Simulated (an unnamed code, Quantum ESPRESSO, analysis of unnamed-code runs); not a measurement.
# Al2ZnS4 (Fd-3m), V_S hop (3.3 Å): attempt frequency at charge +2, part 2 of 2

Aim: the prefactor of a hop in Al2ZnS4 (Fd-3m) (V_S hop (3.3 Å), charge +2) from the modes of the moving atom at the start and at the top of a path found beforehand. Model: a cell of 56 host atoms with 1 S taken out.

unnamed code; plane-wave PAW DFT, PBEsol; finite-difference force constants of the moving atom alone.

So far. Step 2 (Vibrations of the moving atom at the start point): The three modes are 245, 287 and 312 cm⁻¹: all real, a minimum for this atom with the others held.

### Step 3. Vibrations of the moving atom at the top of the path

The same at the top, where the mode along the path should be imaginary.

Input file qp2.top.modes/input.yaml:

```yaml
crystal:
  lattice:
    - [9.9740448, 0.0, 0.0]
    - [0.0, 9.9740448, 0.0]
    - [0.0, 0.0, 9.9740448]
  atoms:
    - { symbol: Al, position: [0.3882105, 0.36201895, 0.61114993] }
    - { symbol: Al, position: [0.36916644, 0.88036611, 0.12344269] }
[... 3 atom lines left out ...]
    - { symbol: Al, position: [0.34531134, 0.62077994, 0.34619318] }
[... 5 atom lines left out ...]
    - { symbol: Al, position: [0.65345648, 0.6223422, 0.65433789] }
[... 2 atom lines left out ...]
    - { symbol: Al, position: [0.61026781, 0.36201885, 0.38909344] }
[... 7 atom lines left out ...]
    - { symbol: Zn, position: [0.49931935, -0.01349693, 0.50019629] }
[... 5 atom lines left out ...]
    - { symbol: S, position: [0.35952571, 0.86536104, 0.36040612] }
[... 2 atom lines left out ...]
    - { symbol: S, position: [0.37191552, 0.37387837, 0.37279811] }
[... 4 atom lines left out ...]
    - { symbol: S, position: [0.36422238, 0.63622145, 0.12112705] }
[... 1 atom line left out ...]
    - { symbol: S, position: [0.87881579, 0.63606343, 0.63579671] }
[... 3 atom lines left out ...]
    - { symbol: S, position: [0.64008982, 0.86586999, 0.64096955] }
[... 6 atom lines left out ...]
    - { symbol: S, position: [0.62690908, 0.37394261, 0.62779482] }
[... 4 atom lines left out ...]
    - { symbol: S, position: [0.49952655, 0.59221193, 0.5004089] }
  symmetry: { detect: false }
total_charge: 2
basis:
  ecutwfc: 420
  xc_grid: 2
hamiltonian:
  xc: pbesol
kpoints:
  mp_grid: { grid: [1, 1, 1], shift: [0.25, 0.25, 0.25] }
scf:
  occupations: { method: fixed }
  max_iter: 120
phonons:
  supercell: [1, 1, 1]
  displaced_sites: [54]
  amplitude: 0.02
```

On the command line:

```console
> dft run input.yaml --threads 16 --pin off --max-ram 26378MiB --backend cpu --events-out ev --progress --plain --runs-dir out
```

Numbers of over 12 decimals in the logs are rounded to 6 here.

Log:

```text
[...]
Crystal: 55 atoms, lattice volume = 992.234 Å³
Basis set: ecut = 420 eV, 19381 PW (Γ), exchange–correlation on 144×144×144 points (8 copies of the dense FFT grid, shifted against one another)
Bands: 219, of which v1, the nominal top of the filled ones, is band 164 counted from 1 (163 counted from 0)
Symmetry: 1 space group operations
k-points: 1
[...]
SCF iter   1: F=—  HF=-62142.029941 eV  |F-HF|=—  |Δ(HF+E_count)|=         —  Δρ=1.44e-2  dr2=2.39e0  ethr=1.77e-3  ⟨swp⟩=5.0  Hψ=789  notcnv=0  defer=53
[...]
SCF iter  14: F=-62141.289702 eV  HF=-62141.289702 eV  |F-HF|=3.64e-10  |Δ(HF+E_count)|=   3.38e-9  Δρ=1.72e-7  dr2=3.59e-10  ethr=1.00e-12  ⟨swp⟩=18.0  Hψ=1552  notcnv=0
SCF 1 converged in 14 iterations: F = -62141.289702 eV  dr2 = 3.59e-10
[...]
SCF iter  10: F=-62141.286672 eV  HF=-62141.286672 eV  |F-HF|=2.91e-11  |Δ(HF+E_count)|=  3.64e-10  Δρ=5.88e-8  dr2=4.78e-11  ethr=1.00e-12  ⟨swp⟩=3.0  Hψ=702  notcnv=0
SCF 2 converged in 10 iterations: F = -62141.286672 eV  dr2 = 4.78e-11
[...]
SCF iter   7: F=-62141.288009 eV  HF=-62141.288009 eV  |F-HF|=1.46e-11  |Δ(HF+E_count)|=  9.46e-11  Δρ=3.06e-8  dr2=1.25e-11  ethr=1.00e-12  ⟨swp⟩=4.0  Hψ=685  notcnv=0
SCF 3 converged in 7 iterations: F = -62141.288009 eV  dr2 = 1.25e-11
[...]
SCF iter  10: F=-62141.289266 eV  HF=-62141.289266 eV  |F-HF|=7.28e-11  |Δ(HF+E_count)|=  1.60e-10  Δρ=6.50e-8  dr2=6.55e-11  ethr=1.00e-12  ⟨swp⟩=4.0  Hψ=684  notcnv=0
SCF 4 converged in 10 iterations: F = -62141.289266 eV  dr2 = 6.55e-11
[...]
SCF iter   7: F=-62141.288257 eV  HF=-62141.288257 eV  |F-HF|=7.28e-12  |Δ(HF+E_count)|=  1.02e-10  Δρ=3.19e-8  dr2=1.30e-11  ethr=1.00e-12  ⟨swp⟩=4.0  Hψ=685  notcnv=0
SCF 5 converged in 7 iterations: F = -62141.288257 eV  dr2 = 1.30e-11
[...]
SCF iter  10: F=-62141.286672 eV  HF=-62141.286672 eV  |F-HF|=1.46e-11  |Δ(HF+E_count)|=  3.20e-10  Δρ=6.03e-8  dr2=4.89e-11  ethr=1.00e-12  ⟨swp⟩=3.0  Hψ=748  notcnv=0
SCF 6 converged in 10 iterations: F = -62141.286672 eV  dr2 = 4.89e-11
[...]
SCF iter   7: F=-62141.288009 eV  HF=-62141.288009 eV  |F-HF|=2.91e-11  |Δ(HF+E_count)|=  1.09e-10  Δρ=3.04e-8  dr2=1.24e-11  ethr=1.00e-12  ⟨swp⟩=4.0  Hψ=685  notcnv=0
SCF 7 converged in 7 iterations: F = -62141.288009 eV  dr2 = 1.24e-11
SCF converged after 14 iterations
Free energy (F): -62141.289702 eV
[...]
Internal energy: -62141.289702 eV  (E = F + TS)
E sigma→0 (E₀):  -62141.289702 eV
Fermi energy:    6.306817 eV
[...]
--- Forces (eV/Å), atoms counted from 1 ---
  atom   1  Al    -0.00768327    -0.01526541     0.01130350
  atom   2  Al     0.00260012     0.00058670    -0.00953731
  [... 3 atoms left out ...]
  atom   6  Al     0.01336555    -0.00416487     0.01347538
  [... 5 atoms left out ...]
  atom  12  Al     0.00579536     0.00168911     0.00605413
  [... 2 atoms left out ...]
  atom  15  Al     0.01103467    -0.01514106    -0.00741136
  [... 7 atoms left out ...]
  atom  23  Zn    -0.00072209    -0.00154302    -0.00082669
  [... 5 atoms left out ...]
  atom  29  S      0.00489318     0.01135035     0.00494925
  [... 2 atoms left out ...]
  atom  32  S      0.01186774     0.01988091     0.01171107
  [... 10 atoms left out ...]
  atom  43  S      0.00678262     0.00758241     0.00699316
  [... 6 atoms left out ...]
  atom  50  S      0.00291333    -0.00719153     0.00259360
  [... 4 atoms left out ...]
  atom  55  S     -0.03342227     0.02402978    -0.03341391
  max |Σ_I F_I| component: 5.33e-6 eV/Å
--- Band table (eV) ---
[...]
transpose residual: 1.8e-5 eV/Å²
[...]
frequencies among the named sites at Γ of the cell (cm⁻¹): -141.04 199.64 469.21
  unstable modes among the named sites: 1
  frequencies as built, with no sum rule (cm⁻¹): -141.04 199.64 469.21
  zero-point energy: 0.041463 eV/cell   skipped modes (ω ≤ 0): 1, of them read as no rigid motion or as one in doubt: 1 (1.000e0 modes/cell left out, lowest -141.04 cm⁻¹)
[...]
```

It took 45 s on 16 threads of Arm Neoverse N1, shared host; peak memory 1.7 GiB.

Read from the output:

```
free energy                : -62141.2897 eV
frequencies of moving atom : -141.0, 199.6, 469.2 cm⁻¹ (negative: imaginary)
```

The three modes are 141i, 200 and 469 cm⁻¹: one imaginary, a saddle of first order for this atom with the others held.

### Step 4. Attempt frequency and hop rate

Analysis of the runs above: harmonic transition-state theory from the moving atom's modes alone (Vineyard), PBEsol.

It gives:

| Property | Result |
| --- | --- |
| attempt frequency | 7.018 THz |

Table of hop rate by temperature:

| temperature (K) | hop rate (1/s) |
| --- | --- |
| 200 | 2.6e-41 |
| 300 | 1.7e-23 |
| 400 | 1.4e-14 |
| 600 | 1.1e-5 |
| 800 | 0.309 |
| 1000 | 145 |

### Step 5. Results

```yaml
attempt_frequency_attempt_frequency_and_hop_rate: 7.02 THz
```

The attempt frequency, the product of the three frequencies at the start over that of the two real ones at the top (Vineyard), is 7.0 THz. With the barrier of 2.12 eV it gives 1.1e-05 hops a second at 600 K along this one path; equivalent neighbouring sites multiply that. The host's atoms were held, though they move along the path too, so the prefactor is rough. What this leaves open: one k-point off the zone centre stands for the whole zone.

[Logs are printed without paths, hosts, clocks, repeated set-up lines and the standing remarks that a program may print on its own settings, such as how far it seeks lower states.]

[Hosts, paths, dates, database ids (printed as entryN), source tags and the programs' standing remarks are cut or masked in the printed files.]

[This study's Quantum ESPRESSO runs used version 7.5.]
